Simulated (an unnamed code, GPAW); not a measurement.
# Accuracy in the optics of Te2Mo (model structure), part 2 of 2

How far do the settings move the optical read-outs of Te2Mo (model structure)? The cell was made here by substitution or stacking, whether or not such a phase is known. The cell is first relaxed with the unnamed code.

GPAW 26.7.0; DFT, revPBE, plane-wave PAW (GPAW data sets), scalar-relativistic, RPA, optical limit.

So far. Step 3 (Ground state): There is a gap, 1.33 eV on this mesh (points off the mesh can give less), so no carriers' term is needed. Step 6 (Fewer bands): The static polarisability goes from 9.16 to 8.97 Å and the strongest peak hardly moves (2.964 to 2.970 eV).

### 8. Tetrahedron sum

Another way to do the sum over the zone.

Input file df.py:

```python
from gpaw.response.df import DielectricFunction

df = DielectricFunction('full.gpw', frequencies={'type': 'nonlinear', 'domega0': 0.03, 'omega2': 8},
                        ecut=80,
                        eta=0.2,
                        nbands=50,
                        truncation='2D',
                        integrationmode='tetrahedron integration',
                        txt='df.txt')
for direction in ['x']:
    df.get_polarizability(xc='RPA', direction=direction, filename=f'df_{direction}.csv')
```

Launch:

```console
OMP_NUM_THREADS=1 python df.py
```

Numbers of over 12 decimals in the logs are rounded to 6 here.

What it wrote:

```text
Using integrator: TetrahedronIntegrator
NonLinearFrequencyDescriptor(from 0.000 to 80.325 eV, 520 points)
Nonperiodic BCs:  [False False  True]
Using integrator: TetrahedronIntegrator
NonLinearFrequencyDescriptor(from 0.000 to 80.325 eV, 520 points)
Nonperiodic BCs:  [False False  True]

Calculating chi0 body with:
    Ground state adapter containing:
    Number of spins: 1
    Number of kpoints: 576
    Number of irreducible kpoints: 61
    Number of completely occupied states: 13
    Number of partially occupied states: 13

    Linear response parametrization:
[...]
61 groups of equivalent kpoints. 89.409722% reduction.

Calculating chi0 optical extensions with:
    Ground state adapter containing:
    Number of spins: 1
    Number of kpoints: 576
    Number of irreducible kpoints: 61
    Number of completely occupied states: 13
    Number of partially occupied states: 13

    Linear response parametrization:
    Number of frequency points: 520
    Planewave cutoff: 80.0
    Number of bands: 50
    Number of planewaves: 371
    Broadening (eta): 0.2
Integrating chi0 head and wings.

Symmetries of q_c:
    Direct symmetries (Uq -> q): 12
    Indirect symmetries (TUq -> q): 12
In total 24 allowed symmetries.

61 groups of equivalent kpoints. 89.409722% reduction.
```

This step gave:

```
static polarisability along x : 8.801 Å
strongest absorbance peak     : 3.009 eV
peak absorbance               : 17.84 %
```

The tetrahedron sum gives smoother curves; where it departs from the point sum, at least one of the two isn't converged on this mesh.

The absorbance of the free sheet has structure finer than the step of the table below, so its rows give means over 0.5 eV, whole bins alone (the curve runs from 0 to 16.4 eV). Peaks (eV: height): base run 2.98: 17.4, 4.89: 16.9, 8.39: 14.7; tetrahedron sum 3.02: 17.8, 4.89: 17.1, 8.45: 14.3.

The runs together. Table of absorbance of the free sheet by photon energy; means over each step:

```tsv
photon energy (eV)	base run (%)	tetrahedron sum (%)
0.5	0.166	0.127
1.0	1.43	0.977
1.5	5.09	4.79
2.0	9.38	9.43
2.5	12.7	12.4
3.0	17.0	17.3
3.5	15.6	15.7
4.0	13.2	12.8
4.5	14.6	14.6
5.0	15.2	15.6
5.5	9.29	9.63
6.0	7.39	7.64
6.5	6.77	6.93
7.0	6.74	6.86
7.5	8.13	8.09
8.0	11.5	10.7
8.5	14.3	14.0
9.0	13.0	13.2
9.5	11.6	11.9
10.0	9.53	9.71
10.5	8.19	8.21
11.0	7.92	7.69
11.5	6.69	6.64
12.0	6.87	6.75
12.5	6.36	6.53
13.0	5.83	6.03
13.5	5.31	5.40
14.0	4.71	4.90
14.5	4.58	5.07
15.0	5.31	5.55
15.5	4.92	4.91
16.0	4.25	4.08
```

The static polarisability goes from 9.16 to 8.80 Å and the strongest peak goes from 2.96 to 3.01 eV.

### 9. Broadening, 0.5 eV

The broadening is typed; it stands in for lifetimes and for the finite mesh, and it sets peak heights.

Edit df.py of step 8 so:

```diff
@@ -4,6 +4,5 @@
                         ecut=80,
-                        eta=0.2,
+                        eta=0.5,
                         nbands=50,
                         truncation='2D',
-                        integrationmode='tetrahedron integration',
                         txt='df.txt')
```

Launch:

```console
OMP_NUM_THREADS=1 python df.py
```

What it wrote:

```text
Using integrator: PointIntegrator
NonLinearFrequencyDescriptor(from 0.000 to 80.325 eV, 520 points)
Nonperiodic BCs:  [False False  True]
Using integrator: PointIntegrator
NonLinearFrequencyDescriptor(from 0.000 to 80.325 eV, 520 points)
Nonperiodic BCs:  [False False  True]

Calculating chi0 body with:
    Ground state adapter containing:
    Number of spins: 1
    Number of kpoints: 576
    Number of irreducible kpoints: 61
    Number of completely occupied states: 13
    Number of partially occupied states: 13

    Linear response parametrization:
    q_c: [0.0, 0.0, 0.0]
[...]
Calculating chi0 optical extensions with:
    Ground state adapter containing:
    Number of spins: 1
    Number of kpoints: 576
    Number of irreducible kpoints: 61
    Number of completely occupied states: 13
    Number of partially occupied states: 13

    Linear response parametrization:
    Number of frequency points: 520
    Planewave cutoff: 80.0
    Number of bands: 50
    Number of planewaves: 371
    Broadening (eta): 0.5
Integrating chi0 head and wings.

Symmetries of q_c:
    Direct symmetries (Uq -> q): 12
    Indirect symmetries (TUq -> q): 12
In total 24 allowed symmetries.

61 groups of equivalent kpoints. 89.409722% reduction.

Integral kind: spectral function wings
```

Numbers from this step:

| Property | Result |
| --- | --- |
| static polarisability along x | 8.817 Å |
| strongest absorbance peak | 3.242 eV |
| peak absorbance | 14.46 % |

The absorbance of the free sheet has structure finer than the step of the table below, so its rows give means over 0.5 eV, whole bins alone (the curve runs from 0 to 16.4 eV). Peaks (eV: height): base run 2.98: 17.4, 4.89: 16.9, 8.39: 14.7; broadening, 0.5 eV 3.26: 14.5, 8.58: 12.6.

The runs together. The absorbance of the free sheet by photon energy; means over each step:

```tsv
photon energy (eV)	base run (%)	broadening, 0.5 eV (%)
0.5	0.166	0.314
1.0	1.43	1.60
1.5	5.09	4.46
2.0	9.38	7.93
2.5	12.7	11.2
3.0	17.0	14.0
3.5	15.6	14.2
4.0	13.2	13.4
4.5	14.6	13.6
5.0	15.2	13.2
5.5	9.29	10.5
6.0	7.39	8.60
6.5	6.77	7.85
7.0	6.74	7.86
7.5	8.13	8.90
8.0	11.5	10.9
8.5	14.3	12.4
9.0	13.0	12.1
9.5	11.6	11.1
10.0	9.53	9.72
10.5	8.19	8.66
11.0	7.92	7.99
11.5	6.69	7.26
12.0	6.87	6.95
12.5	6.36	6.53
13.0	5.83	6.06
13.5	5.31	5.57
14.0	4.71	5.14
14.5	4.58	5.01
15.0	5.31	5.15
15.5	4.92	4.92
16.0	4.25	4.51
```

The static polarisability goes from 9.16 to 8.82 Å and the strongest peak goes from 2.96 to 3.24 eV.

### 10. Result

Missteps, static runs and runs along another axis are left out of this table.

The series side by side:

```tsv
no.	run	static polarisability along x (Å)	strongest absorbance peak (eV)
1	dielectric function, RPA	9.162	2.964
2	fewer bands	8.967	2.970
3	tetrahedron sum	8.801	3.009
4	broadening, 0.5 eV	8.817	3.242
```

### 11. Summary of results

```
static polarisability along x : 9.16 Å
strongest absorbance peak     : 2.96 eV
peak absorbance               : 17.4 %
```

What this shows: The static polarisability, missteps apart, moves most in “tetrahedron sum” (-4 %), “broadening, 0.5 eV” (-4 %) and “fewer bands” (-2 %). In the base run the highest peak of the absorbance is 17.4 % of normally incident light, at 2.96 eV (E ∥ x, up to 16 eV). Across the runs of step 10 the static polarisability along x runs from 8.80 Å (tetrahedron sum) to 9.16 Å (dielectric function, RPA). Excitons and phonon-assisted transitions are missing; revPBE gaps are as a rule too small, which pulls the onset down and the polarisability up. Spin-orbit coupling is left out although heavy atoms are present. The sum runs over mesh points, so small or evenly spaced maxima can still be ripples of the mesh. The curves end at 16 eV, about where the summed bands run out. GPAW gives the polarisability directly, with the Coulomb interaction cut off across the sheet. In this version of GPAW the matrix elements of the optical limit are incomplete, which can lower ε − 1 by up to a tenth where first-row anions or d states rule, and shift it by more in d metals.

[Machine, clock and banner lines and Python warnings are left out of the logs.]

[Logs are printed without paths, hosts, clocks, repeated set-up lines and the standing remarks that a program may print on its own settings, such as how far it seeks lower states.]

[Hosts, paths, dates, database ids (printed as entryN), source tags and the programs' standing remarks are cut or masked in the printed files.]
